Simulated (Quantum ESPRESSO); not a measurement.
# Band extrema and thermoelectric coefficients of SnO2, part 2 of 8

Aim: where do the bands of SnO2 have their extrema, how heavy are electrons and holes, and what Seebeck coefficient follows?

Quantum ESPRESSO 7.5; DFT PBEsol, scalar-relativistic, plane waves, GBRV ultrasoft pseudopotentials.

So far, gap on the ground-state mesh (eV): step 2 (a first look on a coarse mesh) 0.507.

## Step 3: Relaxing the structure

Gaps and masses hang on the geometry, which is therefore relaxed at this level first.

relax.in reads:

```
&CONTROL
  calculation   = 'vc-relax'
  prefix        = 'x'
  outdir        = './tmp'
  pseudo_dir    = './pseudo'
  tprnfor       = .true.
  tstress       = .true.
  forc_conv_thr = 2.0d-05
  etot_conv_thr = 1.0d-07
  nstep         = 40
/
&SYSTEM
  ibrav       = 0
  nat         = 12
  ntyp        = 2
  ecutwfc     = 45.0
  ecutrho     = 270.0
  occupations = 'fixed'
  nbnd        = 54
/
&ELECTRONS
  conv_thr         = 1.0d-11
  mixing_beta      = 0.7
  electron_maxstep = 100
/
&IONS
/
&CELL
  press_conv_thr = 0.1
/
ATOMIC_SPECIES
 Sn    118.7100  Sn.upf
 O      15.9990  O.upf
CELL_PARAMETERS angstrom
     5.175256000    0.000000000    0.000000000
     0.000000000    5.175256000    0.000000000
     0.000000000    0.000000000    5.175256000
ATOMIC_POSITIONS crystal
 Sn     0.000000000   0.500000000   0.500000000
 Sn     0.500000000   0.500000000   0.000000000
 Sn     0.500000000   0.000000000   0.500000000
 Sn     0.000000000   0.000000000   0.000000000
 O      0.338902000   0.161098000   0.838902000
 O      0.161098000   0.838902000   0.338902000
 O      0.838902000   0.338902000   0.161098000
 O      0.661098000   0.661098000   0.661098000
 O      0.338902000   0.338902000   0.338902000
 O      0.161098000   0.661098000   0.838902000
 O      0.838902000   0.161098000   0.661098000
 O      0.661098000   0.838902000   0.161098000
K_POINTS automatic
 6 6 6 0 0 0
```

Command:

```console
OMP_NUM_THREADS=1 mpirun -n 8 pw.x -nk 8 -in relax.in > relax.out
```

What it wrote:

```text
[banner, memory and clock lines left out]
Program PWSCF v.7.5

     Message from routine setup:
     using ibrav=0 with symmetry is DISCOURAGED, use correct ibrav instead

     G-vector sticks info

     bravais-lattice index     =            0
     lattice parameter (alat)  =       9.7798  a.u.
     unit-cell volume          =     935.3887 (a.u.)^3
     number of atoms/cell      =           12
     number of atomic types    =            2
     number of electrons       =       104.00
     number of Kohn-Sham states=           54
     kinetic-energy cutoff     =      45.0000  Ry
     charge density cutoff     =     270.0000  Ry
     scf convergence threshold =      1.0E-11
     mixing beta               =       0.7000
     number of iterations used =            8  plain     mixing
     energy convergence thresh.=      1.0E-07
     force convergence thresh. =      2.0E-05
     press convergence thresh. =      1.0E-01
     Exchange-correlation= SLA  PW   PSX  PSC
                           (   1   4  10   8   0   0   0)
     nstep                     =           40

     celldm(1)=   9.779816  celldm(2)=   0.000000  celldm(3)=   0.000000
     celldm(4)=   0.000000  celldm(5)=   0.000000  celldm(6)=   0.000000

     crystal axes: (cart. coord. in units of alat)
               a(1) = (   1.000000   0.000000   0.000000 )
               a(2) = (   0.000000   1.000000   0.000000 )
               a(3) = (   0.000000   0.000000   1.000000 )

     reciprocal axes: (cart. coord. in units 2 pi/alat)
               b(1) = (  1.000000  0.000000  0.000000 )
               b(2) = (  0.000000  1.000000  0.000000 )
               b(3) = (  0.000000  0.000000  1.000000 )

     PseudoPot. # 1 for Sn read from file:
     ./pseudo/Sn.upf
     Pseudo is Ultrasoft + core correction, Zval = 14.0
     Using radial grid of  891 points,  6 beta functions with:
                l(1) =   0
                l(2) =   0
                l(3) =   1
                l(4) =   1
                l(5) =   2
                l(6) =   2
     Q(r) pseudized with  8 coefficients,  rinner =    1.350   1.350   1.350
                                                       1.350   1.350

     PseudoPot. # 2 for O  read from file:
     ./pseudo/O.upf
     Pseudo is Ultrasoft + core correction, Zval =  6.0
     Using radial grid of  737 points,  5 beta functions with:
                l(1) =   0
                l(2) =   0
                l(3) =   1
                l(4) =   1
                l(5) =   2
     Q(r) pseudized with  8 coefficients,  rinner =    0.900   0.900   0.900
                                                       0.900   0.900

     atomic species   valence    mass     pseudopotential
     Sn               14.00   118.71000     Sn( 1.00)
     O                 6.00    15.99900     O ( 1.00)

     24 Sym. Ops., with inversion, found (18 have fractional translation)

   Cartesian axes

     site n.     atom                  positions (alat units)
         1        Sn     tau(   1) = (   0.0000000   0.5000000   0.5000000  )
         2        Sn     tau(   2) = (   0.5000000   0.5000000   0.0000000  )
         3        Sn     tau(   3) = (   0.5000000   0.0000000   0.5000000  )
         4        Sn     tau(   4) = (   0.0000000   0.0000000   0.0000000  )
         5        O      tau(   5) = (   0.3389020   0.1610980   0.8389020  )
         6        O      tau(   6) = (   0.1610980   0.8389020   0.3389020  )
         7        O      tau(   7) = (   0.8389020   0.3389020   0.1610980  )
         8        O      tau(   8) = (   0.6610980   0.6610980   0.6610980  )
         9        O      tau(   9) = (   0.3389020   0.3389020   0.3389020  )
        10        O      tau(  10) = (   0.1610980   0.6610980   0.8389020  )
        11        O      tau(  11) = (   0.8389020   0.1610980   0.6610980  )
        12        O      tau(  12) = (   0.6610980   0.8389020   0.1610980  )

     number of k points=    24
                       cart. coord. in units 2pi/alat
        k(    1) = (   0.0000000   0.0000000   0.0000000), wk =   0.0092593
        k(    2) = (   0.0000000   0.0000000   0.1666667), wk =   0.0555556
        k(    3) = (   0.0000000   0.0000000   0.3333333), wk =   0.0555556
        k(    4) = (   0.0000000   0.0000000  -0.5000000), wk =   0.0277778
        k(    5) = (   0.0000000   0.1666667   0.1666667), wk =   0.1111111
        k(    6) = (   0.0000000   0.1666667   0.3333333), wk =   0.1111111
        k(    7) = (   0.0000000   0.1666667  -0.5000000), wk =   0.0555556
        k(    8) = (   0.0000000   0.3333333   0.3333333), wk =   0.1111111
        k(    9) = (   0.0000000   0.3333333  -0.5000000), wk =   0.0555556
        k(   10) = (   0.0000000  -0.5000000  -0.5000000), wk =   0.0277778
        k(   11) = (   0.1666667   0.1666667   0.1666667), wk =   0.0740741
        k(   12) = (   0.1666667   0.1666667   0.3333333), wk =   0.2222222
        k(   13) = (   0.1666667   0.1666667  -0.5000000), wk =   0.1111111
        k(   14) = (   0.1666667   0.3333333   0.3333333), wk =   0.2222222
        k(   15) = (   0.1666667   0.3333333  -0.5000000), wk =   0.1111111
        k(   16) = (   0.1666667  -0.5000000  -0.5000000), wk =   0.0555556
[...]
Dense  grid:    70319 G-vectors     FFT dimensions: (  54,  54,  54)

     Smooth grid:    38161 G-vectors     FFT dimensions: (  48,  48,  48)

     Check: negative core charge=   -0.000003

     Initial potential from superposition of free atoms

     starting charge      99.9998, renormalised to     104.0000
     Starting wfcs are   68 randomized atomic wfcs

     per-process dynamical memory:    77.4 Mb

     Self-consistent Calculation

     iteration #  1     ecut=    45.00 Ry     beta= 0.70
     Davidson diagonalization with overlap
     ethr =  1.00E-02,  avg # of iterations =  2.0

     total energy              =    -892.22853041 Ry
     estimated scf accuracy    <       3.31199984 Ry

     iteration #  2     ecut=    45.00 Ry     beta= 0.70
     Davidson diagonalization with overlap
     ethr =  3.18E-03,  avg # of iterations =  4.0

     total energy              =    -893.21777986 Ry
     estimated scf accuracy    <       2.63137600 Ry

     iteration #  3     ecut=    45.00 Ry     beta= 0.70
     Davidson diagonalization with overlap
     ethr =  2.53E-03,  avg # of iterations =  2.0

     total energy              =    -893.71629147 Ry
     estimated scf accuracy    <       0.01846846 Ry

     iteration #  4     ecut=    45.00 Ry     beta= 0.70
     Davidson diagonalization with overlap
     ethr =  1.78E-05,  avg # of iterations =  5.8

     total energy              =    -893.72970459 Ry
[...]
9        O      tau(   9) = (   0.3348205   0.3348205   0.3348205  )
        10        O      tau(  10) = (   0.1579419   0.6507043   0.8275829  )
        11        O      tau(  11) = (   0.8275829   0.1579419   0.6507043  )
        12        O      tau(  12) = (   0.6507043   0.8275829   0.1579419  )

     number of k points=    24
                       cart. coord. in units 2pi/alat
[...]
k(   17) = (   0.3382293   0.3382293   0.3382293), wk =   0.0740741
        k(   18) = (   0.3382293   0.3382293  -0.5073439), wk =   0.1111111
        k(   19) = (   0.3382293  -0.5073439  -0.5073439), wk =   0.0555556
        k(   20) = (  -0.5073439  -0.5073439  -0.5073439), wk =   0.0092593
        k(   21) = (   0.0000000   0.3382293   0.1691146), wk =   0.1111111
        k(   22) = (   0.0000000  -0.5073439   0.1691146), wk =   0.0555556
        k(   23) = (   0.0000000  -0.5073439   0.3382293), wk =   0.0555556
        k(   24) = (  -0.1691146  -0.5073439   0.3382293), wk =   0.1111111

     Dense  grid:    67283 G-vectors     FFT dimensions: (  54,  54,  54)

     Smooth grid:    36377 G-vectors     FFT dimensions: (  48,  48,  48)

     Check: negative core charge=   -0.000003

     Initial potential from superposition of free atoms

     starting charge      99.9998, renormalised to     104.0000
     Starting wfcs are   68 randomized atomic wfcs

     per-process dynamical memory:    79.8 Mb

     Self-consistent Calculation

[...]
total energy              =    -893.73998799 Ry
[...]
iteration # 12     ecut=    45.00 Ry     beta= 0.70
     Davidson diagonalization with overlap
     ethr =  9.52E-13,  avg # of iterations =  2.0

     total energy              =    -893.73998799 Ry
     estimated scf accuracy    <          4.3E-11 Ry

     iteration # 13     ecut=    45.00 Ry     beta= 0.70
     Davidson diagonalization with overlap
     ethr =  1.00E-13,  avg # of iterations =  4.6

     total energy              =    -893.73998799 Ry
     estimated scf accuracy    <          8.0E-11 Ry

     iteration # 14     ecut=    45.00 Ry     beta= 0.70
     Davidson diagonalization with overlap
     ethr =  1.00E-13,  avg # of iterations =  1.0

     total energy              =    -893.73998799 Ry
     estimated scf accuracy    <          2.5E-11 Ry

     iteration # 15     ecut=    45.00 Ry     beta= 0.70
     Davidson diagonalization with overlap
     ethr =  1.00E-13,  avg # of iterations =  1.8

     total energy              =    -893.73998799 Ry
     estimated scf accuracy    <          9.5E-13 Ry

     iteration # 16     ecut=    45.00 Ry     beta= 0.70
     Davidson diagonalization with overlap
     ethr =  1.00E-13,  avg # of iterations =  1.0

     total energy              =    -893.73998799 Ry
     estimated scf accuracy    <          4.0E-13 Ry

     iteration # 17     ecut=    45.00 Ry     beta= 0.70
     Davidson diagonalization with overlap
     ethr =  1.00E-13,  avg # of iterations =  1.0

     total energy              =    -893.73998799 Ry
     estimated scf accuracy    <          1.2E-13 Ry

     iteration # 18     ecut=    45.00 Ry     beta= 0.70
     Davidson diagonalization with overlap
     ethr =  1.00E-13,  avg # of iterations =  1.0

     total energy              =    -893.73998799 Ry
     estimated scf accuracy    <          1.5E-13 Ry

     iteration # 19     ecut=    45.00 Ry     beta= 0.70
     Davidson diagonalization with overlap
     ethr =  1.00E-13,  avg # of iterations =  1.0

     End of self-consistent calculation

[...]
k = 0.0000 0.0000-0.5073 (  4524 PWs)   bands (ev):

[...]
k = 0.0000 0.1691 0.1691 (  4593 PWs)   bands (ev):

[...]
k = 0.0000 0.1691 0.3382 (  4575 PWs)   bands (ev):

[...]
k = 0.0000 0.1691-0.5073 (  4540 PWs)   bands (ev):

[...]
k = 0.0000 0.3382 0.3382 (  4558 PWs)   bands (ev):

[...]
k = 0.0000 0.3382-0.5073 (  4564 PWs)   bands (ev):

[...]
k = 0.0000-0.5073-0.5073 (  4540 PWs)   bands (ev):

[...]
k = 0.1691 0.1691 0.1691 (  4566 PWs)   bands (ev):

[...]
k = 0.1691 0.1691 0.3382 (  4562 PWs)   bands (ev):

[...]
k = 0.1691 0.1691-0.5073 (  4562 PWs)   bands (ev):

[...]
k = 0.1691 0.3382 0.3382 (  4546 PWs)   bands (ev):

[...]
k = 0.1691 0.3382-0.5073 (  4574 PWs)   bands (ev):

[...]
k = 0.1691-0.5073-0.5073 (  4576 PWs)   bands (ev):

[...]
k = 0.3382 0.3382 0.3382 (  4548 PWs)   bands (ev):

[...]
k = 0.3382 0.3382-0.5073 (  4556 PWs)   bands (ev):

[...]
k = 0.3382-0.5073-0.5073 (  4568 PWs)   bands (ev):

[...]
k =-0.5073-0.5073-0.5073 (  4632 PWs)   bands (ev):

[...]
10.0137  10.0137  10.0137  10.0137  16.0328  16.0328

          k = 0.0000 0.3382 0.1691 (  4575 PWs)   bands (ev):

[...]
10.0439  10.4541  10.5158  10.5589  13.8225  15.5985

          k = 0.0000-0.5073 0.1691 (  4540 PWs)   bands (ev):

[...]
10.2083  10.2083  10.5372  10.5372  14.7851  14.7851

          k = 0.0000-0.5073 0.3382 (  4564 PWs)   bands (ev):

[...]
6.3218   6.3218   6.7044   6.7044   7.1131   7.1131   7.4818   7.4818
     8.7774   8.7774   8.8914   8.8914   9.4377   9.4377   9.5586   9.5586
    10.2725  10.2725  10.3988  10.3988  15.1239  15.1239

          k =-0.1691-0.5073 0.3382 (  4574 PWs)   bands (ev):

    -9.9567  -9.9567  -9.8158  -9.8158  -9.5650  -9.5650  -9.3408  -9.3408
    -9.2350  -9.2350  -9.2098  -9.2098  -9.1310  -9.1310  -9.1167  -9.1167
    -9.1040  -9.1040  -9.0871  -9.0871  -7.0345  -7.0345  -6.1186  -6.1186
    -5.3802  -5.3802  -4.8734  -4.8734   3.5952   3.5952   4.4675   4.4675
     6.4073   6.4073   6.5981   6.5981   7.0116   7.0116   7.5995   7.5995
     8.4850   8.4850   9.0440   9.0440   9.3787   9.3787   9.6458   9.6458
    10.2176  10.2176  10.3512  10.3512  15.2810  15.2810

     highest occupied, lowest unoccupied level (ev):    10.6713   11.5880

!    total energy              =    -893.73998799 Ry
     estimated scf accuracy    <          1.6E-14 Ry

     The total energy is the sum of the following terms:
     one-electron contribution =    -195.86734600 Ry
     hartree contribution      =     184.45915744 Ry
     xc contribution           =    -229.03423047 Ry
     ewald contribution        =    -653.29756895 Ry

     convergence has been achieved in  19 iterations

     Forces acting on atoms (cartesian axes, Ry/au):

[...]
atom    5 type  2   force =     0.00000068   -0.00000068    0.00000068
     atom    6 type  2   force =    -0.00000068    0.00000068    0.00000068
     atom    7 type  2   force =     0.00000068    0.00000068   -0.00000068
     atom    8 type  2   force =    -0.00000068   -0.00000068   -0.00000068
     atom    9 type  2   force =     0.00000068    0.00000068    0.00000068
     atom   10 type  2   force =    -0.00000068   -0.00000068    0.00000068
     atom   11 type  2   force =     0.00000068   -0.00000068   -0.00000068
     atom   12 type  2   force =    -0.00000068    0.00000068   -0.00000068

     Total force =     0.000003     Total SCF correction =     0.000000

     Computing stress (Cartesian axis) and pressure

          total   stress  (Ry/bohr**3)                   (kbar)     P=        3.62
   0.00002461   0.00000000   0.00000000            3.62        0.00        0.00
   0.00000000   0.00002461   0.00000000            0.00        3.62        0.00
   0.00000000   0.00000000   0.00002461            0.00        0.00        3.62

     XML data file, charge density, pseudopotentials, collected wavefunctions
```

Wall time 3.5 min (8 MPI ranks of Arm Neoverse V2, shared host); peak memory 0.14 GiB; 28 min of CPU time.

Step by step:

```
step  energy less that of the first step (eV)  largest force (eV/Å)  volume (Å³)
   1                                   0.0000                0.0194       138.61
   2                                  -0.1604                0.0236       132.80
   3                                  -0.1605                0.0227       132.72
   4                                  -0.1606                0.0202       132.67
   5                                  -0.1608                0.0161       132.63
   6                                  -0.1610                0.0095       132.62
   7                                  -0.1611                0.0003       132.64
   8                                  -0.1611                0.0002       132.66
   9                                  -0.1611                0.0000       132.68
  10                                  -0.1611                0.0000       132.68
  11                                  -0.0948                0.0000       132.68
```

```
conventional cell, symmetrised  before  after  change
                         a (Å)   5.175  5.100  -1.4 %
                         b (Å)   5.175  5.100  -1.4 %
                         c (Å)   5.175  5.100  -1.4 %
              volume (Å³/atom)   11.55  11.06  -4.3 %
```

Numbers from this step:

* free energy: -12159.9520 eV
* energy per atom: -1013.3293 eV
* volume per atom: 11.06 Å³
* pressure: 0.3620 GPa
* gap on the ground-state mesh: 0.9167 eV

The relaxation ends with a largest force of 3.0e-5 eV/Å.

[end of part 2 of 8]

[Launcher and loader lines and one remark on files are left out of these logs.]

[Logs are printed without paths, hosts, clocks, repeated set-up lines and the standing remarks that a program may print on its own settings, such as how far it seeks lower states.]

[Hosts, paths, dates, database ids (printed as entryN), source tags and the programs' standing remarks are cut or masked in the printed files.]
